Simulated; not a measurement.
## LiGaO2 (Pna2_1): how G0W0 depends on its starting point

One-shot GW is not self-consistent; how far does the start matter for LiGaO2 (Pna2_1)?

Method: G0W0 on several functionals, plane waves, PAW.

### Step 1. The structure

It takes space group Pna2_1 (No. 33, orthorhombic). Conventional cell: a = 5.395 Å, b = 6.367 Å, c = 5.005 Å, α = 90.00°, β = 90.00°, γ = 90.00°. Li has 4 O at 1.92 to 2.02 Å nearest. Ga has 4 O at 1.83 to 1.85 Å nearest. Nearest to O lie 2 Ga at 1.84 to 1.85 Å and 2 Li at 1.97 to 2.02 Å. O has 2 Ga at 1.83 to 1.85 Å and 2 Li at 1.92 to 2.02 Å nearest. Farther neighbours and most contacts between anions are not listed.

The cell and positions come from the Crystallography Open Database and are kept as given unless a step says otherwise.

### Step 2. G0W0 on LDA

G0W0 replaces the xc potential by the self-energy, built once from these orbitals. Only a window of levels is corrected, while the sums run over the empty bands that the input names. This step takes PAW set soft_1 files.

This step: G0W0 on LDA, plane waves, PAW; PAW set soft_1.

input.yaml

```yaml
crystal:
  lattice:
    - [5.395, 0.0, 0.0]
    - [0.0, 6.367, 0.0]
    - [0.0, 0.0, 5.005]
  atoms:
    - { symbol: Li, position: [0.418, 0.128, 0.51] }
    - { symbol: Li, position: [0.582, 0.872, 0.01] }
    - { symbol: Li, position: [0.082, 0.628, 0.01] }
    - { symbol: Li, position: [0.918, 0.372, 0.51] }
    - { symbol: Ga, position: [0.08226, 0.12627, 0.0] }
    - { symbol: Ga, position: [0.91774, 0.87373, 0.5] }
    - { symbol: Ga, position: [0.41774, 0.62627, 0.5] }
    - { symbol: Ga, position: [0.58226, 0.37373, 0.0] }
    - { symbol: O, position: [0.0682, 0.1117, 0.3695] }
    - { symbol: O, position: [0.9318, 0.8883, 0.8695] }
    - { symbol: O, position: [0.4318, 0.6117, 0.8695] }
    - { symbol: O, position: [0.5682, 0.3883, 0.3695] }
    - { symbol: O, position: [0.4069, 0.1376, 0.8937] }
    - { symbol: O, position: [0.5931, 0.8624, 0.3937] }
    - { symbol: O, position: [0.0931, 0.6376, 0.3937] }
    - { symbol: O, position: [0.9069, 0.3624, 0.8937] }
kpoints:
  mp_grid: { grid: [4, 2, 4] }
hamiltonian:
  xc: lda
  pseudopotentials: { kind: paw, paw: { folder: soft_1 }, xc_functional: pbe }
scf:
  occupations: { method: fixed }
gw:
  n_empty_bands: 942
  ecut_chi: 180.0
  qp_bands: [v4, c4]
  qp_kpoints: band_edges
  screening: { model: contour_deformation }
```

Started as:

```bash
> dft run input.yaml --threads 3 --pin off --max-ram 92160MiB --backend cuda --events-out ev --progress --plain --runs-dir out --devices 1 --max-vram 13GiB
```

Numbers of over 12 decimals in the logs are rounded to 6 here.

What it wrote:

```text
GPUs: using 1 of 1 available (devices: 1).
Engine: dft, x86_64-unknown-linux-gnu
Pseudopotentials: kind: paw
Pseudopotential: Li, paw, valence charge 3, recommended cutoff 420 eV (normal), soft_1/Li.paw
Pseudopotential: Ga, paw, valence charge 13, recommended cutoff 420 eV (normal), soft_1/Ga.paw
Pseudopotential: O, paw, valence charge 6, recommended cutoff 420 eV (normal), soft_1/O.paw
Functional definition: SPW92
  exchange = slater_x
  correlation = pw_c
device memory: the entry about to start is reckoned to put 3.7 GiB on a device that reports 55.2 GiB free (of which the cap on the GPU budget leaves the run 13.0 GiB)
GPU FFT provider: cuFFT
GPU libraries: cuBLAS 13.8.2, cuFFT 12.4.0, cuSOLVER 12.3.4
Crystal: 16 atoms, lattice volume = 171.922 Å³
Basis set: ecut = 420 eV, 3371 PW (Γ)
Bands: 72, of which v1, the nominal top of the filled ones, is band 56 counted from 1 (55 counted from 0)
Symmetry: 4 space group operations
Space group: Pna21 (ITA 33), of the structure as read, at distance tolerance 5.6e-5 Å
k-points: 18 of 32 (time reversal used)
Non-local potential: Li, projectors of the file, l = 0: 3, l = 1: 2, l = 2: 1
Non-local potential: Ga, projectors of the file, l = 0: 2, l = 1: 2, l = 2: 3, l = 3: 1
Non-local potential: O, projectors of the file, l = 0: 2, l = 1: 2, l = 2: 1
PAW form: soft (Blöchl's): semilocal exchange-correlation on the pseudo side does not see the compensation charge
PAW frozen core: Ga, regenerated for the run's functional, and the local potential with it (the file was generated under x = pbe(κ = 0.804, μ = 0.219515), c = pbe(β = 0.066725))
PAW frozen core: O, regenerated for the run's functional, and the local potential with it (the file was generated under x = pbe(κ = 0.804, μ = 0.219515), c = pbe(β = 0.066725))
PAW one-centre angular grid: Li, 110 points (default); XC on 64 Gauss nodes
PAW one-centre angular grid: Ga, 590 points (default); XC on 64 Gauss nodes
PAW one-centre angular grid: O, 110 points (default); XC on 64 Gauss nodes
Initial density: superposition of atomic densities (chi_scale 0.1, normalization cell, long waves kept (reshape's long-wave potential 0.03 eV rms))
Initial wavefunctions: pseudopotential atomic-orbital guess
GPU buffer pool allocated for 64800 grid points (all kernels)
GPU transforms: local potential and band sums: pruned to the plane-wave sphere, on 40×45×36
Functional: x = slater, c = lda
SCF iter   1: F=—  HF=-20094.356357 eV  |F-HF|=—  |Δ(HF+E_count)|=         —  Δρ=1.14e-1  dr2=1.08e1  ethr=3.10e-3  ⟨swp⟩=4.8  Hψ=3938  notcnv=0  defer=241
preconditioner: auto → Resta (q_TF=auto, 2.540 Å⁻¹)  ε∞=3.4  [insulator: Δε(μ)=3.937 eV  Ē_g=18.521 eV  n_scr=44 (ndim 8)  ℏωp=28.9 eV  f_vac=0.000  ε∞_Penn≈3.4]
SCF iter   2: F=—  HF=-20091.071029 eV  |F-HF|=—  |Δ(HF+E_count)|=    3.29e0  Δρ=4.73e-2  dr2=2.12e0  ethr=3.10e-3  ⟨swp⟩=2.1  Hψ=2390  notcnv=0  defer=207
SCF iter   3: F=—  HF=-20090.136689 eV  |F-HF|=—  |Δ(HF+E_count)|=   9.34e-1  Δρ=1.49e-2  dr2=3.06e-1  ethr=1.89e-3  ⟨swp⟩=2.0  Hψ=1965  notcnv=0  defer=244
SCF iter   4: F=—  HF=-20090.005454 eV  |F-HF|=—  |Δ(HF+E_count)|=   1.31e-1  Δρ=5.16e-3  dr2=3.43e-2  ethr=2.74e-4  ⟨swp⟩=2.0  Hψ=2149  notcnv=0  defer=248
SCF iter   5: F=—  HF=-20090.024500 eV  |F-HF|=—  |Δ(HF+E_count)|=   1.90e-2  Δρ=3.73e-3  dr2=1.61e-2  ethr=3.06e-5  ⟨swp⟩=2.1  Hψ=2072  notcnv=0  defer=250
SCF iter   6: F=—  HF=-20090.019698 eV  |F-HF|=—  |Δ(HF+E_count)|=   4.80e-3  Δρ=5.53e-4  dr2=2.59e-4  ethr=1.44e-5  ⟨swp⟩=2.0  Hψ=2085  notcnv=0  defer=250
SCF iter   7: F=—  HF=-20090.020042 eV  |F-HF|=—  |Δ(HF+E_count)|=   3.44e-4  Δρ=1.19e-4  dr2=1.74e-5  ethr=2.31e-7  ⟨swp⟩=2.0  Hψ=1846  notcnv=0  defer=191
SCF iter   8: F=—  HF=-20090.020044 eV  |F-HF|=—  |Δ(HF+E_count)|=   2.34e-6  Δρ=7.57e-5  dr2=7.73e-6  ethr=1.55e-8  ⟨swp⟩=2.1  Hψ=2094  notcnv=0  defer=167
SCF iter   9: F=—  HF=-20090.020043 eV  |F-HF|=—  |Δ(HF+E_count)|=   1.57e-6  Δρ=1.58e-5  dr2=3.43e-7  ethr=6.90e-9  ⟨swp⟩=2.1  Hψ=1712  notcnv=0  defer=167
SCF iter  10: F=-20090.020043 eV  HF=-20090.020043 eV  |F-HF|=1.46e-9  |Δ(HF+E_count)|=   6.40e-8  Δρ=2.23e-6  dr2=8.25e-9  ethr=8.93e-11  ⟨swp⟩=10.7  Hψ=4879  notcnv=0
SCF 1 converged in 10 iterations: F = -20090.020043 eV  dr2 = 8.25e-9
  greatest PAW one-centre occupation: 1.000 electrons in one spin orbital (limit 2), on the Li atom at site 2 (counted from 0), in its partial waves of l = 0
device memory: the entry about to start is reckoned to put 4.6 GiB (of the 4.7 GiB reckoned in all, the device holds 0.1 GiB already) on a device that reports 56.5 GiB free (of which the cap on the GPU budget leaves the run 12.9 GiB)
NSCF: frozen V_eff on 18 k-points
the band table was solved once the SCF had ended and its energy, with any forces and stress, was formed, with the checks that follow a solve (4756 applications of the Hamiltonian). They found nothing against the state; the energy, forces and stress were not computed again (output.eigenvalues in the input reference)
device memory: the entry about to start is reckoned to put 12.2 GiB on a device that reports 65.7 GiB free (of which the cap on the GPU budget leaves the run 13.0 GiB)
NSCF: frozen V_eff on 18 k-points
G₀W₀ screening: q 1/18
[... further progress lines ...]
SCF converged after 10 iterations
Free energy (F): -20090.020043 eV
Harris-Foulkes:  -20090.020043 eV  (|F-HF|=1.46e-9)
Internal energy: -20090.020043 eV  (E = F + TS)
E sigma→0 (E₀):  -20090.020043 eV
Fermi energy:    4.344365 eV
--- Per-component energies (eV) ---
  E_band       = -679.166844
  E_kinetic    = 1860.941823
  E_local      = -9749.929457  (includes V_loc(G=0)·N_el)
  E_nonlocal   = 15.192018
  E_hartree    = 5153.041335
  E_xc         = -848.458352
  E_vxc        = -993.842491  (∫ρ·V_xc dr)
  E_paw        = -8995.643835  (= ΣΔE_a)
  E_vpaw       = -2117.616494  (= ΣTr[D̂ρ^β])
  E_aug_tail   = 0.006507  (compensation charges beyond the density's cutoff)
  E_ewald      = -7532.859378
  E_core_change = 7.689297  (= ΣΔE_core)
  E_smearing   = -0.000000  (= −TS)
  E_closure    = -0.000000  (closes the sum)
  Σ components = -20090.020043   (vs F -20090.020043, Δ=0.00e0)
--- Band table (eV; the first three rows and the last of 18) ---
  k-point 0: bands = [... 52 lower, 3.9018, 4.2866, 4.3185, 4.3444, 7.7086, 10.9211, 11.4029, 12.4035, ... 12 higher]
  k-point 1: bands = [... 52 lower, 3.9422, 3.9529, 4.1997, 4.2474, 8.4688, 10.6380, 11.1339, 12.1877, ... 12 higher]
  k-point 2: bands = [... 52 lower, 4.0221, 4.0221, 4.0809, 4.0809, 9.7794, 9.7794, 11.4784, 11.4784, ... 12 higher]
  k-point 17: bands = [... 52 lower, 3.8825, 3.8825, 3.8903, 3.8903, 11.0326, 11.0326, 11.1370, 11.1370, ... 12 higher]
--- G₀W₀: contour deformation, 6 samples at zero and on the imaginary axis and 2 off it, 32 q-points, 942 empty bands' worth ---
  eigenvalues of the whole cell's RPA ε∞ on this k-mesh (on a slab, of 1 + 4πα/V) = 3.1903, 3.2391, 3.2664; static W/v taken at q = 0 is 0.310684
  bands read: the sum over 998 bands ends inside a degenerate multiplet in 1 slot, whose members it reads at an even weight; the widest, k=14: bands 997 to 1000 (counted from 1) at 2/4 each
  gw.qp_kpoints: band_edges: 18 of 18 stored k-points solved, in 1 pass; an edge of the gap read off the rows below is read off those points alone
    ik  band        ε_KS         Σx   Σc(E_QP)       V_xc       Z   E_QP_lin       E_QP  E_QP is
     0    53      3.9018   -26.3944     4.6231   -20.5428  0.7575     2.6492     2.6733  root
     0    54      4.2866   -27.6494     4.3010   -22.2034  0.7649     3.1236     3.1417  root
     0    55      4.3185   -27.6376     4.2444   -22.2667  0.7658     3.1750     3.1920  root
     0    56      4.3444   -27.5823     4.2465   -22.2200  0.7657     3.2120     3.2286  root
     0    57      7.7086   -10.3739    -3.4706   -14.9772  0.8269     8.8511     8.8413  root
     0    58     10.9211   -11.3796    -4.3731   -17.3339  0.8103    12.5326    12.5022  root
     0    59     11.4029   -11.8116    -4.5254   -17.9752  0.8020    13.0776    13.0412  root
     0    60     12.4035    -7.6970    -4.2250   -13.2002  0.8230    13.7019    13.6815  root
     1    53      3.9422   -26.6246     4.5234   -20.8928  0.7596     2.7113     2.7338  root
     1    54      3.9529   -26.2905     4.5920   -20.4821  0.7580     2.7133     2.7365  root
     1    55      4.1997   -27.4874     4.3320   -21.9978  0.7642     3.0233     3.0420  root
     1    56      4.2474   -27.4959     4.2880   -22.0665  0.7650     3.0882     3.1061  root
     1    57      8.4688   -11.2261    -3.4860   -15.9154  0.8195     9.6842     9.6721  root
     1    58     10.6380   -10.8786    -4.3071   -16.7076  0.8124    12.1871    12.1598  root
     1    59     11.1339    -9.5396    -4.3048   -15.2763  0.8209    12.5894    12.5657  root
     1    60     12.1877    -7.7985    -4.2004   -13.2789  0.8234    13.4875    13.4676  root
     2    53      4.0221   -26.8740     4.4546   -21.2275  0.7613     2.8090     2.8301  root
     2    54      4.0221   -26.8740     4.4546   -21.2275  0.7613     2.8090     2.8301  root
     2    55      4.0809   -27.1114     4.3904   -21.5473  0.7627     2.8873     2.9073  root
     2    56      4.0809   -27.1114     4.3904   -21.5473  0.7627     2.8873     2.9073  root
     2    57      9.7794   -11.1059    -3.9434   -16.4343  0.8132    11.1850    11.1643  root
     2    58      9.7794   -11.1059    -3.9434   -16.4343  0.8132    11.1850    11.1643  root
     2    59     11.4784    -8.3990    -4.2106   -13.9340  0.8264    12.8224    12.8027  root
     2    60     11.4784    -8.3990    -4.2106   -13.9340  0.8264    12.8224    12.8027  root
[...]
17    53      3.8825   -25.9721     4.5994   -20.1462  0.7576     2.6320     2.6560  root
    17    54      3.8825   -25.9721     4.5994   -20.1462  0.7576     2.6320     2.6560  root
    17    55      3.8903   -26.2843     4.5065   -20.5706  0.7593     2.6605     2.6832  root
    17    56      3.8903   -26.2843     4.5065   -20.5706  0.7593     2.6605     2.6832  root
    17    57     11.0326   -10.5212    -4.2770   -16.2695  0.8092    12.5309    12.5040  root
    17    58     11.0326   -10.5212    -4.2770   -16.2695  0.8092    12.5309    12.5040  root
    17    59     11.1370   -10.5252    -4.2778   -16.2842  0.8080    12.6462    12.6183  root
    17    60     11.1370   -10.5252    -4.2778   -16.2842  0.8080    12.6462    12.6183  root
```

Wall time 2.7 min (1 × NVIDIA H100 80GB HBM3 (shared by 6 runs) with 3 threads of AMD EPYC 7R13 (Zen 3), shared host); peak memory 4.9 GiB; 4.3 min of CPU time.

Reading the cycles: dr2 is the Hartree energy of the density residual (eV), the measure of convergence; HF is the Harris–Foulkes estimate of the energy, which meets the free energy F at convergence.

Numbers from this step:

| Quantity | Value |
| --- | --- |
| bands summed | 998 |
| RPA ε∞ on this mesh (eigenvalues) | 3.190, 3.239, 3.266 |
| plane waves in the screening matrix | 929 |
| q-points in the mesh | 32 |
| G0W0 gap on the mesh | 5.613 eV |
| k of the valence top | 0, 0, 0 |
| k of the conduction bottom | 0, 0, 0 |
| starting gap on the mesh | 3.364 eV |
| Z at the valence top | 0.7657 |
| Z at the conduction bottom | 0.8269 |
| least direct G0W0 gap on the computed points | 5.613 eV |

The gap on the mesh goes from 3.36 eV to 5.61 eV, a correction of +2.25 eV. Between the two edge states, bare exchange in place of the xc potential would open the gap by 9.97 eV, and correlation takes back 7.72 eV.

[end of part 1 of 2]

[Paths, hosts, dates, memory and timing lines, banners, echoed tables and standing remarks are left out of the program output.]

[Logs are printed without paths, hosts, clocks, repeated set-up lines and the standing remarks that a program may print on its own settings, such as how far it seeks lower states.]

[Runs of the session that timed out or met a known fault of the program may be left out.]

[Cells called generated may have been cut or substituted from an entry of the Crystallography Open Database or the Materials Project.]

[Hosts, paths, dates, database ids (printed as entryN), source tags and the programs' standing remarks are cut or masked in the printed files.]
